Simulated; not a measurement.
# GaP (F-43m): P_Ga, q = −2, part 2 of 2

One charge state (−2) of a antisite in GaP (F-43m), run in a cell of 54 host atoms with 1 Ga taken out and 1 P put in.

Plane-wave PAW DFT, r2SCAN and HSE06; relaxation and single points of a defect supercell at fixed charge in a uniform background.

So far: The structure; Relaxation, r2SCAN; Levels and charges at this geometry.

**3. Levels and charges at this geometry (continued)**

Level of this step: plane-wave PAW DFT, r2SCAN; single point of a supercell at fixed charge in a uniform background; PAW set soft_1.

States next to the filling edge at the first k-point, on the run's own zero (eigenstates.tsv). The participation number counts the atoms that a state is spread over, of 54; bands count from 0.

| spin | band | energy (eV) | occupation | participation | largest share on | share |
| --- | --- | --- | --- | --- | --- | --- |
| both | 234 | 6.094 | 2.00 | 41.0 | P22 | 0.05 |
| both | 235 | 6.155 | 2.00 | 14.5 | P22 | 0.21 |
| both | 236 | 6.647 | 2.00 | 39.8 | P22 | 0.04 |
| both | 237 | 6.647 | 2.00 | 39.8 | P22 | 0.04 |
| both | 238 | 7.217 | 2.00 | 9.9 | P47 | 0.23 |
| both | 239 | 8.313 | 2.00 | 9.6 | P47 | 0.27 |
| both | 240 | 8.845 | 0.00 | 40.4 | P47 | 0.07 |
| both | 241 | 8.847 | 0.00 | 40.9 | P47 | 0.07 |
| both | 242 | 8.892 | 0.00 | 49.1 | Ga21 | 0.03 |
| both | 243 | 9.097 | 0.00 | 46.6 | Ga31 | 0.04 |
| both | 244 | 9.126 | 0.00 | 35.9 | P47 | 0.06 |

Under r2SCAN at the first k-point of a 2×2×2 shifted mesh, the highest filled state is spread over 10 of 54 atoms, and the lowest empty one, 0.53 eV above it, is spread over 40 of 54 atoms.

**4. Levels and charges at this geometry, HSE06**

Exact exchange opens the gap and lessens the self-interaction that spreads bound carriers; this run is a single point, since a relaxation would cost many times more. This run also reports how far each state near the gap is spread.

The input, qm2.hybm/input.yaml:

```yaml
crystal:
  checkpoint: "../qm2.relax.run"
  host: checkpoint
total_charge: -2
basis:
  ecutwfc: 420
  xc_grid: 2
hamiltonian:
  xc: hse06
  pseudopotentials: { kind: paw, paw: { folder: soft_1 } }
kpoints:
  mp_grid: { grid: [2, 2, 2], shift: [0.5, 0.5, 0.5] }
scf:
  occupations: { method: fixed }
  max_iter: 80
output:
  forces: true
  charged_corrections:
    epsilon: 10.68
    static_epsilon: 12.72
    defect_position: [0.666667, 0.333333, 0.666667]
  eigenvalues: true
  eigenstates: { localisation: true }
checkpoint:
  write: "../qm2.hybm.run"
  compress: false
  write_wavefunctions: false
  write_every: 100000
```

Started as:

```bash
$ dft run input.yaml --threads 32 --pin off --max-ram 84787MiB --backend cuda --events-out ev --progress --plain --runs-dir out --max-vram 78GiB
```

Numbers of over 12 decimals in the logs are rounded to 6 here.

What it wrote:

```text
[...]
davidson cushion auto → on  (no smearing: the cushion is to keep the highest requested band from converging to the state above it; pin scf.eigensolver.cushion to override)
[...]
Crystal: 54 atoms, lattice volume = 1093.658 Å³
Basis set: ecut = 420 eV, 21331 PW (Γ), exchange–correlation on 160×160×160 points (8 copies of the dense FFT grid, shifted against one another)
Bands: 294, of which v1, the nominal top of the filled ones, is band 240 counted from 1 (239 counted from 0)
Symmetry: 1 space group operations
[...]
k-points: 4 of 8 (time reversal used)
[...]
SCF iter   1: F=—  HF=-119523.110623 eV  |Δ(HF+E_count)|=         —  Δρ=4.01e-2  dr2=1.88e1  Hψ=3684
[...]
SCF iter   2: F=—  HF=-119521.391754 eV  |Δ(HF+E_count)|=    1.72e0  Δρ=2.39e-2  dr2=3.72e0  Hψ=4082
[...]
SCF 4 converged in 2 iterations: F = -119549.019280 eV  dr2 = 1.67e-8
[...]
hybrid SCF converged: 3 outer / 17 inner (+11 warm-up), last move |dexx| = 3.20e-8 eV, tail = 3.52e-8 eV
Stability not checked: this state was not tested for a lower state beside it, because the functional holds exact exchange (a hybrid, or Hartree-Fock), whose exchange loop this test does not read (fock_operator; see scf.lower_state_search)
Free energy (F): -119549.019280 eV
[...]
Internal energy: -119549.019280 eV  (E = F + TS)
E sigma→0 (E₀):  -119549.019280 eV
Fermi energy:    8.508273 eV
[...]
--- Forces (eV/Å), atoms counted from 1 ---
  atom   1  Ga     0.00212565    -0.00575663     0.01044015
  atom   2  P      0.00749061    -0.02673454     0.00939211
  [... 4 atoms left out ...]
  [... 48 more lines of this table ...]
  max |Σ_I F_I| component: 2.49e-5 eV/Å
[...]
E_corr1          = +0.755944  (monopole, q²α_M/2εL)
[...]
--- Band table (eV) ---
[...]
```

Run time: 28 s. Hardware: 1 × NVIDIA GB200 with 32 threads of Arm Neoverse V2, shared host; peak memory 4 GiB; 2.2 min of CPU time.

Under HSE06 at a 2×2×2 shifted mesh the largest force component on this structure is 0.06 eV/Å.

Under HSE06 at the first k-point of a 2×2×2 shifted mesh, the highest filled state is spread over 9 of 54 atoms, and the lowest empty one, 0.82 eV above it, is spread over 44 of 54 atoms.

From the caveats of place-levels on the HSE06 run of this state at a 2×2×2 shifted mesh, each cut to its opening words:

- charge −2: how wide its charge is, is not read beside other atoms or cores, and a band state would take no correction
- charge −2: its alignment with the host at atomic sites is doubtful: the mean over the far sites moves by +0.1195 eV from their farther parts to their nearer, more than [...]

**5. Outcome**

| Quantity | Value |
| --- | --- |
| charge | −2 |
| total moment | none, the run has no spin polarisation |
| energy gained in the first finished relaxation of this state as set up | 1.45 eV, from the randomly displaced start |
| largest displacement from the ideal sites (r2SCAN) | 0.87 Å |
| neighbours of P47 (r2SCAN) | P 2.32, P 2.32, P 2.32, P 3.04, Ga 3.17, Ga 3.17, Ga 3.18 Å |
| correction by place-levels, image charge and alignment (HSE06) | 0.67 eV |
| move of P47 off its site | 0.87 Å |
| highest filled state at the first k-point (r2SCAN, 2×2×2 shifted mesh) | spread over 10 of 54 atoms |
| lowest empty state at the first k-point (r2SCAN, 2×2×2 shifted mesh) | 0.53 eV above it, spread over 40 of 54 atoms |
| highest filled state at the first k-point (HSE06, 2×2×2 shifted mesh) | spread over 9 of 54 atoms |
| lowest empty state at the first k-point (HSE06, 2×2×2 shifted mesh) | 0.82 eV above it, spread over 44 of 54 atoms |

What this shows: At charge −2 the cell relaxes by 1.45 eV from its start (a figure that depends in part on that start) in its first finished relaxation; after the last one (r2SCAN) atoms stand up to 0.87 Å from the ideal sites; at the first k-point (r2SCAN, 2×2×2 shifted mesh) the highest filled state is spread over 10 of 54 atoms and the lowest empty one lies 0.53 eV above it. place-levels (HSE06) holds charge −2 at 0 μB, and puts (−1/−2) at 2.15 eV (no change of the lowest state) above the valence top, with a gap of 2.29 eV. The energy fell by 1.445 eV from the randomly displaced start; against the sites as typed, P47 ends farthest off, by 0.87 Å, once the mean shift is taken out. P47 ends 0.87 Å from where it was put, so the defect's name tells the start alone. Under r2SCAN at a 2×2×2 shifted mesh, the place-levels run that reads this state adds a band-filling term of -0.01 eV, which it does where it finds carriers beyond a band edge of the host. Filled and empty levels lie under 1 eV apart, and no spin-polarised run was made, so a triplet could lie lower. Limits (r2SCAN results): r2SCAN makes the gap too small and tends to spread out bound carriers.

[Logs are printed without paths, hosts, clocks, repeated set-up lines and the standing remarks that a program may print on its own settings, such as how far it seeks lower states.]

[Hosts, paths, dates, database ids (printed as entryN), source tags and the programs' standing remarks are cut or masked in the printed files.]

[A defect's name tells the site on which it was built; relaxed atoms can leave that site.]

[For some hosts the program warned that the k-mesh of the response run may be too coarse for force constants and the static dielectric constant; such warnings are not shown here.]
